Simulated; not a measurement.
# TiAl2O5 (Cmcm): H_i (bond centre, by O), q = +1, part 2 of 2

Wanted: the geometry of H_i (bond centre, by O) at charge +1 in TiAl2O5 (Cmcm), and the states that it brings. We take a cell of 64 host atoms with 1 H put in.

Plane-wave PAW DFT, LDA; relaxation and single points of a defect supercell at fixed charge in a uniform background.

So far: The starting structure; Relaxing the atoms, LDA.

**3. Levels and charges at this geometry**

Level of this step: plane-wave PAW DFT, LDA; single point of a charged defect supercell on the structure relaxed with LDA.

This run also reports how far each state near the gap is spread.

qp1.point/input.yaml

```yaml
crystal:
  checkpoint: "../qp1.relax_smeared.run"
  host: checkpoint
total_charge: 1
basis:
  ecutwfc: 420
  xc_grid: 2
hamiltonian:
  xc: lda
kpoints:
  mp_grid: { grid: [1, 1, 1] }
scf:
  occupations: { method: fermi_dirac, width: 0.01 }
  max_iter: 80
output:
  forces: true
  eigenvalues: true
  charged_corrections:
    epsilon: [4.04, 4.01, 4.42]
    static_epsilon: [10.47, 9.5, 23.16]
    defect_position: [0.125, 0.335971, 0.438969]
  eigenstates: { localisation: true }
  populations: true
  band_densities: [{ bands: [v1, v1] }, { bands: [c1, c1] }]
  write_density: true
  write_potential: true
  volumetric_format: npy
checkpoint:
  write: "../qp1.point.run"
  compress: false
  write_wavefunctions: false
  write_every: 100000
```

Launch:

```console
$ dft run input.yaml --threads 4 --pin off --max-ram 7536MiB --backend cpu --events-out ev --progress --plain --runs-dir out
```

Numbers of over 12 decimals in the logs are rounded to 6 here.

Output:

```text
[...]
crystal.checkpoint: the structure is that of <dir>, a `relax` run, at its step 16: its result, under lda at a charge of 1 e; 65 atoms read, 0 with a starting moment; no density is read with it (checkpoint.read); crystal.structure_sha256 for this input is
[...]
Crystal: 65 atoms, lattice volume = 632.258 Å³
Basis set: ecut = 420 eV, 12331 PW (Γ), exchange–correlation on 96×128×128 points (8 copies of the dense FFT grid, shifted against one another)
Bands: 257, of which v1, the nominal top of the filled ones, is band 192 counted from 1 (191 counted from 0)
Symmetry: 1 space group operations
[...]
k-points: 1
[...]
SCF iter   1: F=—  HF=-50144.407705 eV  |F-HF|=—  |Δ(HF+E_count)|=         —  Δρ=1.73e-2  dr2=2.13e0  ethr=1.77e-3  ⟨swp⟩=6.0  Hψ=1076  notcnv=0  defer=10
[...]
SCF iter  11: F=-50143.990733 eV  HF=-50143.990733 eV  |F-HF|=1.17e-8  |Δ(HF+E_count)|=   4.15e-9  Δρ=1.91e-6  dr2=2.68e-8  ethr=2.60e-11  ⟨swp⟩=17.0  Hψ=2086  notcnv=0
SCF 1 converged in 11 iterations: F = -50143.990733 eV  dr2 = 2.68e-8
[...]
SCF converged after 11 iterations
Free energy (F): -50143.990733 eV
[...]
Internal energy: -50143.990733 eV  (E = F + TS)
E sigma→0 (E₀):  -50143.990733 eV
Fermi energy:    8.504239 eV
[...]
--- Forces (eV/Å), atoms counted from 1 ---
  atom   1  Ti    -0.00062630     0.00067103    -0.00131285
  atom   2  Ti    -0.00003727     0.00192454     0.00319688
  [... 7 atoms left out ...]
  atom  10  Al    -0.00019727    -0.00760805     0.00700328
  atom  11  Al     0.00345593    -0.00628410     0.00479962
  [... 5 atoms left out ...]
  atom  17  O     -0.00208943    -0.00059682    -0.00185671
  [... 2 atoms left out ...]
  atom  20  O      0.00092847     0.00527398    -0.00428142
  [... 4 atoms left out ...]
  atom  25  O     -0.00549017     0.00053032    -0.00250935
  [... 3 atoms left out ...]
  atom  29  O     -0.00180261     0.00638200     0.00429878
  [... 1 atom left out ...]
  atom  31  O      0.00094521    -0.00002313     0.00038637
  [... 20 atoms left out ...]
  atom  52  O     -0.00144669     0.00068723     0.00252998
  [... 12 atoms left out ...]
  atom  65  H      0.00045628    -0.00110408    -0.00057400
  max |Σ_I F_I| component: 2.81e-5 eV/Å
[...]
F Makov-Payne    = n/a  (the rows are of the electrons' constant alone; dft place-levels tells what screens the charge)
[...]
--- Band table (eV) ---
[...]
--- Löwdin populations: 65 sites ---
  site symbol       q [e]
     0     Ti     10.6023
     1     Ti     10.6220
  [... 7 atoms left out ...]
     9     Al      1.7829
    10     Al      1.7837
  [... 5 atoms left out ...]
    16      O      6.7716
  [... 2 atoms left out ...]
    19      O      6.6820
  [... 4 atoms left out ...]
    24      O      6.6390
  [... 3 atoms left out ...]
    28      O      6.6652
  [... 1 atom left out ...]
    30      O      6.6725
  [... 20 atoms left out ...]
    51      O      6.7881
  [... 12 atoms left out ...]
    64      H      0.5960
  spilling = 0.006046 (of n_electrons = 384.000000)
--- Band densities, each state counted as filled ---
  window                                       electrons  max residual (eV)  cut levels
  bands: [v1, v1]                               2.000000             1.0e-9           0
  bands: [c1, c1]                               2.000000             1.3e-4           0
```

Elapsed: 3.4 s, on 4 threads of Intel Xeon 6975P-C (Granite Rapids), shared host; peak memory 0.95 GiB; 11 s of CPU time.

In the SCF lines HF is the Harris–Foulkes energy and dr2 the Hartree energy of the density residual, in eV; the loop may stop once dr2 is under the threshold and the program's other checks hold. Hψ counts applications of the Hamiltonian.

From eigenstates.tsv, first k-point; energies on the run's zero. The participation number counts the atoms that a state is spread over, of 65; bands count from 0.

```csv
spin,band,energy (eV),occupation,participation,largest share on,share
both,186,6.420,2.00,25.9,O49,0.06
both,187,6.445,2.00,27.2,O48,0.08
both,188,6.522,2.00,27.1,O64,0.07
both,189,6.578,2.00,18.4,O18,0.09
both,190,6.581,2.00,22.8,O29,0.08
both,191,6.980,2.00,33.4,O56,0.05
both,192,10.028,0.00,10.7,Ti3,0.17
both,193,10.239,0.00,8.6,Ti34,0.20
both,194,10.305,0.00,3.8,Ti2,0.49
both,195,10.320,0.00,10.6,Ti3,0.17
both,196,10.347,0.00,11.3,Ti4,0.18
```

Under LDA at the zone centre alone, the highest filled state is spread over 33 of 65 atoms, and the lowest empty one, 3.05 eV above it, is spread over 11 of 65 atoms.

Löwdin populations of the atoms near the centre, and their excess over far atoms of the same element, which can also hold differences between inequivalent host sites (the log counts sites from 0):

```csv
atom,distance from the centre (Å),electrons,excess
O20,0.89,6.682,-0.018
Al11,1.01,1.784,0.005
H65,1.43,0.596,-
O17,2.03,6.772,0.072
O25,2.08,6.639,-0.061
O31,2.19,6.672,-0.027
O29,2.22,6.665,-0.034
Al10,2.39,1.783,0.004
```

Smooth density of the highest filled band in the ac plane at fractional y = 0.336, through the centre, with atoms of Ti and Al and O within 0.45 Å of it.

Ten steps, logarithmic in the rise over the least value, from '_' (0.000 Å⁻³) to '@' (0.074 Å⁻³), each cell a mean:
```
..____..::::..____....____..::--::____..
..________________....________________..
________________________________________
________________________________________
..__________________..________________..
::________________..::..______________::
::________________..::..______________..
..________________..____________________
________________________________________
________________________________________
....______________....______....______..
....______..______....____..--==::..____
________::==..__________..--##%%++::____
________::--..____________--**%%++..____
____________________________..::..______
______________________________..________
________________________________________
________________________________________
..________________....________________..
________________________________________
__________..________________....________
______..==++::____________::++##==..____
____..--##@@++::________..==%%@@**::..__
____..--++**==::________..--**##++::____
```
Columns run along a (7.1 Å), rows up along c (9.5 Å). Atoms in or near the plane, at fractional coordinates: Ti at (0.00, 0.75), Al at (0.00, 0.05), Al at (0.99, 0.44), O at (0.25, 0.06), O at (0.25, 0.45), Ti at (0.50, 0.75), Al at (0.50, 0.05), Al at (0.51, 0.44), O at (0.75, 0.07), O at (0.75, 0.43).

Smooth density of the lowest empty band in the ac plane at fractional y = 0.336, through the centre, with atoms of Ti and Al and O within 0.45 Å of it.

Ten steps, logarithmic in the rise over the least value, from '0' (0.00 Å⁻³) to '9' (0.21 Å⁻³), each cell a mean:
```
00000000000000000000
00000000000000000000
02210001210121000121
35530014552553102454
89731025898974102589
98410002699851000279
99630014899973001589
68631025776864102577
14320013431442001343
00100001100110000110
00000000000000000000
00000000000000000000
00000000000000001000
00000000000001101000
00000000000000000000
00000000000000000000
00000000000000000000
00000000000000000000
00000000000000000000
00000000000000000000
00000000000000000000
00001000000001101000
00011111000001212100
00000000000001000000
```
Columns run along a (7.1 Å), rows up along c (9.5 Å). Atoms in or near the plane, at fractional coordinates: Ti at (0.00, 0.75), Al at (0.00, 0.05), Al at (0.99, 0.44), O at (0.25, 0.06), O at (0.25, 0.45), Ti at (0.50, 0.75), Al at (0.50, 0.05), Al at (0.51, 0.44), O at (0.75, 0.07), O at (0.75, 0.43).

Valence density in the ac plane at fractional y = 0.336, through the centre, with atoms of Ti and Al and O within 0.45 Å of it. It is the smooth field of the valence electrons, not physical close to the nuclei.

Ten steps, logarithmic in the rise over the least value, from '_' (0.0 e/Å³) to '@' (8.4 e/Å³), each cell a mean:
```
::::..::----::::..::::::..::::--::....::
::::..________....::::::..________....::
--::..__________..::--::..__________::::
==--....______..::--==--....______..::==
%%**--::::::::::++##%%**--::::::::::++##
@@%%++::--------##@@@@%%++----------##@@
@@%%==::----::--**@@@@%%++::----::--**@@
**==::..........--****++::....::..::--**
--::..________..::----::..________..::--
::::..............::::::..__________..::
::::..::------::..::::::..............::
..::::==**##++--::::....::--======::::..
__..==**%%@@%%++::..__..--++##%%**==::__
__..--**%%@@##++::____..==**%%@@##++::__
....::==++**++--::......--++####**==::..
--::....::::::..::----::::::--==--::::::
==--::..______..--====--::..........::==
++==::..______..--++++==::________..--++
====::..______..--====--::________..::==
--::....::::::..::----::....::::::..::::
..::::--++++==--::....::::==++**==--::..
__..--++##%%##==::____..--**%%%%##==::..
__..==**%%@@##++::____..--**%%%%##++::__
__..--==**##++--::..__..::==****++--::..
```
Columns run along a (7.1 Å), rows up along c (9.5 Å). Atoms in or near the plane, at fractional coordinates: Ti at (0.00, 0.75), Al at (0.00, 0.05), Al at (0.99, 0.44), O at (0.25, 0.06), O at (0.25, 0.45), Ti at (0.50, 0.75), Al at (0.50, 0.05), Al at (0.51, 0.44), O at (0.75, 0.07), O at (0.75, 0.43).

From the caveats of place-levels on the LDA run of this state at the zone centre alone, each cut to its opening words:

- charge +1: it parts from the run at its places by a charge that spreads by about 3.1 Å along one vector (1.2 Å or more is wide), by its potential at epsilon [4.04, 4.01, [...]
- charge +1: its only k-point is the zone centre, where a defect's energies can be off by tenths of an eV or more
- charge +1: its displacements don't fall off away from the defect: farther atoms stand 0.018 Å off the host's places

**4. Outcome**

```yaml
charge: +1
total_moment: none, the run has no spin polarisation
energy_gained_in_the_first_finished_relaxation_of_this_state_as_set_up: 14.55 eV, from the start as set up
largest_displacement_from_the_places_given_at_the_start: 1.43 Å
neighbours_of_h65: O 1.01, O 1.97, O 1.97, Al 2.12, Al 2.12, O 2.54, Al 2.59 Å
highest_filled_state_at_the_first_k_point: spread over 33 of 65 atoms
lowest_empty_state_at_the_first_k_point: 3.05 eV above it, spread over 11 of 65 atoms
```

What this shows: At charge +1 the cell relaxes by 14.55 eV from its start (a figure that depends in part on that start) in its first finished relaxation; after the last one (LDA) atoms stand up to 1.43 Å from the places given at the start; at the first k-point the highest filled state is spread over 33 of 65 atoms and the lowest empty one lies 3.05 eV above it. place-levels (LDA) holds charge +1 at 0 μB. The energy fell by 14.550 eV from the randomly displaced start; against the sites as typed, H65 ends farthest off, by 1.43 Å, once the mean shift is taken out. H65 ends 1.43 Å from where it was put, so the defect's name tells the start alone. Against a neutral run at the same places, place-levels reads the difference in charge as wide (3.07 Å where it is widest against the cell, wide from 1.24 Å); the carrier so read can be that of either run. What this leaves open: sampling at the zone centre alone can move energies of charged and open-shell states by tenths of an eV or more in cells of this size; the images are only 7.1 Å apart; LDA makes the gap too small and tends to spread out bound carriers.

[Logs are printed without paths, hosts, clocks, repeated set-up lines and the standing remarks that a program may print on its own settings, such as how far it seeks lower states.]

[Hosts, paths, dates, database ids (printed as entryN), source tags and the programs' standing remarks are cut or masked in the printed files.]

[A defect's name tells the site on which it was built; relaxed atoms can leave that site.]

[For some hosts the program warned that the k-mesh of the response run may be too coarse for force constants and the static dielectric constant; such warnings are not shown here.]
